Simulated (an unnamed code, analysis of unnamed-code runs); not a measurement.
## V_Si-N_Si in Si (Fd-3m): charge-transition levels and formation energies

Charge states of V_Si-N_Si in Si (Fd-3m), set against the band edges. Model: a cell of 216 host atoms with 1 site emptied and 1 N put on a site of the host.

Calculated with the unnamed code; place-levels on r2SCAN runs: charge-transition levels and formation energies with image-charge correction and potential alignment at the atomic sites.

**Measured values to reproduce.**

“Enhanced near-infrared absorber: two-step fabricated structured black silicon and its device application” (2018, pmc:6179974) reports for Si, diamond cubic, by absorptance spectroscopy with Tauc analysis (unstructured n-type silicon wafer, reference for black silicon, 300 K): band gap (indirect optical gap from Tauc plot of Kubelka-Munk function) 1.12 eV [Extrapolated Tauc tangent of Kubelka-Munk function at room temperature; phonon-assisted …].

## Step 1: Starting point

The cell holds 215 atoms: 214 Si and 1 N. Cell: a = 16.333 Å, b = 16.333 Å, c = 16.333 Å, α = 90.0°, β = 90.0°, γ = 90.0°. It derives from Si (space group Fd-3m). Nearest the centre at fractional (0.375, 0.375, 0.375): N105 at 1.18 Å, Si16 at 2.97 Å, Si78 at 2.97 Å, Si31 at 2.97 Å, Si106 at 2.97 Å, Si108 at 2.97 Å, Si107 at 2.97 Å, Si35 at 4.03 Å.

Screening for the image-charge correction: ε∞ = 13.32, ε0 = 13.32, computed on the host (DFPT, PBEsol, on the r2SCAN cell), and a cell off the functional's own equilibrium shifts the ionic part.

The cell's shortest repeat is 16.3 Å.

## Step 2: Charge states

A transition level is the Fermi level at which two charge states cost the same, so each charge needs its own total energy, at its own relaxed structure.

Each atom starts 0.05 Å or so off its site in a random direction: a symmetric start keeps its symmetry, and would miss off-centre moves and Jahn–Teller distortions. Forces are taken at the zone centre alone. The cell holds 1 electron more than the neutral one, with a uniform background that keeps it neutral on the whole.

The sampling was tested on the host first: at the k-points planned (1x1x1 Gamma-centred) its energy lies 0.013 eV an atom from the dense-mesh value, under the bound of 0.02 eV set for this test; that bounds the host's error, not the defect's.

One of the inputs; charge, spin and start change from state to state.

File qm1.relax_smeared/input.yaml:

```yaml
crystal:
  lattice:
    - [5.44424623, 0.0, 0.0]
    - [0.0, 5.44424623, 0.0]
    - [0.0, 0.0, 5.44424623]
  atoms:
    - { symbol: Si, position: [0.0, 0.0, 0.0] }
    - { symbol: Si, position: [0.0, 0.5, 0.5] }
    - { symbol: Si, position: [0.5, 0.0, 0.5] }
    - { symbol: Si, position: [0.5, 0.5, 0.0] }
    - { symbol: Si, position: [0.25, 0.25, 0.25] }
    - { symbol: Si, position: [0.25, 0.75, 0.75] }
    - { symbol: Si, position: [0.75, 0.25, 0.75] }
    - { symbol: Si, position: [0.75, 0.75, 0.25] }
  supercell: [3, 3, 3]
  defects: [{ vacancy: 108 }, { substitution: { at: 104, symbol: "N" } }]
total_charge: -1
basis:
  ecutwfc: 500
  xc_grid: 2
hamiltonian:
  xc: r2scan
kpoints:
  mp_grid: { grid: [1, 1, 1] }
scf:
  occupations: { method: fermi_dirac, width: 0.01 }
  max_iter: 60
output:
  forces: true
  charged_corrections:
    epsilon: 13.32
    static_epsilon: 13.32
    defect_position: [0.375, 0.375, 0.375]
relax:
  f_tol: 0.01
  max_steps: 80
  random_displacement: { amplitude: 0.05, seed: 4211 }
checkpoint:
  write: "../qm1.relax_smeared.run"
  compress: false
  write_wavefunctions: true
  write_every: 100000
```

On the command line:

```console
> dft run input.yaml --threads 12 --pin off --max-ram 56524MiB --backend cuda --events-out ev --progress --plain --runs-dir out
```

The run of this state that the levels use, under r2SCAN:

File qm1.point/input.yaml:

```yaml
crystal:
  checkpoint: "../qm1.relax_smeared.run"
  host: checkpoint
total_charge: -1
basis:
  ecutwfc: 500
  xc_grid: 2
hamiltonian:
  xc: r2scan
kpoints:
  mp_grid: { grid: [1, 1, 1] }
scf:
  occupations: { method: fermi_dirac, width: 0.01 }
  max_iter: 60
output:
  forces: true
  eigenvalues: true
  charged_corrections:
    epsilon: 13.32
    static_epsilon: 13.32
    defect_position: [0.375, 0.375, 0.375]
  eigenstates: { localisation: true }
  populations: true
  band_densities: [{ bands: [v1, v1] }, { bands: [c1, c1] }]
  write_density: true
  write_potential: true
  volumetric_format: npy
checkpoint:
  read: "../qm1.relax_smeared.run"
  write: "../qm1.point.run"
  compress: false
  write_wavefunctions: false
  write_every: 100000
```

On the command line:

```console
> dft run input.yaml --threads 12 --pin off --max-ram 56524MiB --backend cuda --events-out ev --progress --plain --runs-dir out
```

Relaxations under r2SCAN at the zone centre alone; times on 1 × NVIDIA GB200 with 12 threads of Arm Neoverse V2, shared host:

| charge | moment (μB) | occupations | outcome | steps | largest displacement against the far atoms (Å) | time |
| --- | --- | --- | --- | --- | --- | --- |
| 0 | 1 | fermi-dirac | converged | 8 | 0.58 | 49 s |
| −1 | 0 | fermi-dirac | converged | 7 | 0.70 | 28 s |
| −1 | 2 | fermi-dirac | converged | 5 | 0.58 | 34 s |

Single points under r2SCAN at the zone centre alone; times on 1 × NVIDIA GB200 with 12 threads of Arm Neoverse V2, shared host:

| charge | moment (μB) | occupations | outcome | time |
| --- | --- | --- | --- | --- |
| 0 | 1 | fermi-dirac | converged | 23 s |
| −1 | 0 | fermi-dirac | converged | 9.2 s |
| −1 | 2 | fermi-dirac | converged | 27 s |

Distances (Å) from the ideal centre to the nearest atoms after relaxation with r2SCAN:

| charge | moment (μB) | 1. | 2. | 3. | 4. | 5. | 6. |
| --- | --- | --- | --- | --- | --- | --- | --- |
| −1 | 0 | N 1.76 | Si 2.48 | Si 2.70 | Si 2.71 | Si 2.71 | Si 2.78 |
| −1 | 2 | N 1.75 | Si 2.69 | Si 2.70 | Si 2.70 | Si 2.81 | Si 2.81 |
| 0 | 1 | N 1.75 | Si 2.70 | Si 2.70 | Si 2.71 | Si 2.75 | Si 2.75 |

## Step 3: place-levels, r2SCAN

A charged cell interacts with its images and the background, and its potential has another zero than the host's. place-levels removes the first by a point-charge model, screened by the static dielectric constant since the ions have relaxed around the charge, and the second by comparing potentials at atoms far from the defect.

The host is a run of the defect-free crystal in the same cutoffs, grids and k-points, so that basis and sampling errors cancel in part in the differences. The host is run in a cell of 8 atoms on a matching mesh. Its band edges are searched through the zone by a band path, so the gap is smaller than, or equal to, that on the mesh. Chemical potentials are energies per atom of Si (diamond) and N (N2 molecule), run with the same functional and cutoff.

File levels.point.yaml:

```yaml
host:
  run: host.point.run
states: [q0_M1.point.run, qm1.point.run, qm1_M2.point.run]
geometry_from:
  q0_M1.point.run: q0_M1.relax_smeared.run
  qm1.point.run: qm1.relax_smeared.run
  qm1_M2.point.run: qm1_M2.relax_smeared.run
chemical_potentials:
  Si:
    energy: -639.066011
    dataset: "<sha256 of the dataset>"
  "N":
    energy: -384.812052
    dataset: "<sha256 of the dataset>"
epsilon: 13.32
static_epsilon: 13.32
vertical:
  - { from: qm1.point.run, to: qm1.point_neutral.run }
  - { from: qm1_M2.point.run, to: qm1_M2.point_neutral.run }
```

On the command line:

```console
> dft place-levels levels.point.yaml -- --threads 12 --pin off --max-ram 56524MiB --backend cuda --max-vram 157GiB
```

Wall time 0.94 s (12 threads of Arm Neoverse V2, shared host).

Before running: what should come out for the gap of the host and level (0/minus 1)?

Of the charges placed (−1 and 0), the lowest changes at 0.61 eV (0/−1) above the valence top, in a gap of 0.77 eV. (0/−1) lies nearer to a band edge than the share of the finite-size correction in it (0.17 eV), and that correction holds for a localised charge alone. Charges above 0 and below −1 were not placed, so these runs say nothing of levels that involve them.

| Item | Value |
| --- | --- |
| gap of the host | 0.77 eV (r2SCAN) |
| level (0/minus 1) | 0.61 eV above the valence top |
| lowest of the charges placed, just above the valence top (0.02 eV) | 0 |
| lowest of the charges placed, just below the conduction bottom (0.02 eV) | −1 |
| lowest formation energy at mid-gap of the charges run, elemental references | 3.01 eV |

States placed: 0 at 1 μB; −1 at 2 μB and 0 μB. Other spin states or structures, where not listed, weren't placed. N is taken at its element; compounds, which aren't counted here, bound the chemical potentials and would shift these formation energies. Keep in mind: r2SCAN makes the gap too small and tends to spread out bound carriers; where a gas molecule sets a chemical potential or the host's formation energy, its binding is uncorrected.

Computed beside measured:

```
                             quantity  measured           r2SCAN
band gap (least gap of the host) (eV)      1.12  0.77 (-0.35 eV)
```

Measured values from pmc:6179974 (2018).

How well it matches: The band gap is off by -0.35 eV: fair agreement. Local and semilocal functionals usually give gaps below the measured ones. An optical gap can lie under the band gap by the exciton's binding. Zero-point and thermal motion shift the measured gap.

[Logs are printed without paths, hosts, clocks, repeated set-up lines and the standing remarks that a program may print on its own settings, such as how far it seeks lower states.]

[Hosts, paths, dates, database ids (printed as entryN), source tags and the programs' standing remarks are cut or masked in the printed files.]

[Where a table of states has a column of steps, it counts the stored structures, which are thinned; the runs took as many ionic steps or more.]

[A defect's name tells the site on which it was built; relaxed atoms can leave that site.]

[For some hosts the program warned that the k-mesh of the response run may be too coarse for force constants and the static dielectric constant; such warnings are not shown here.]
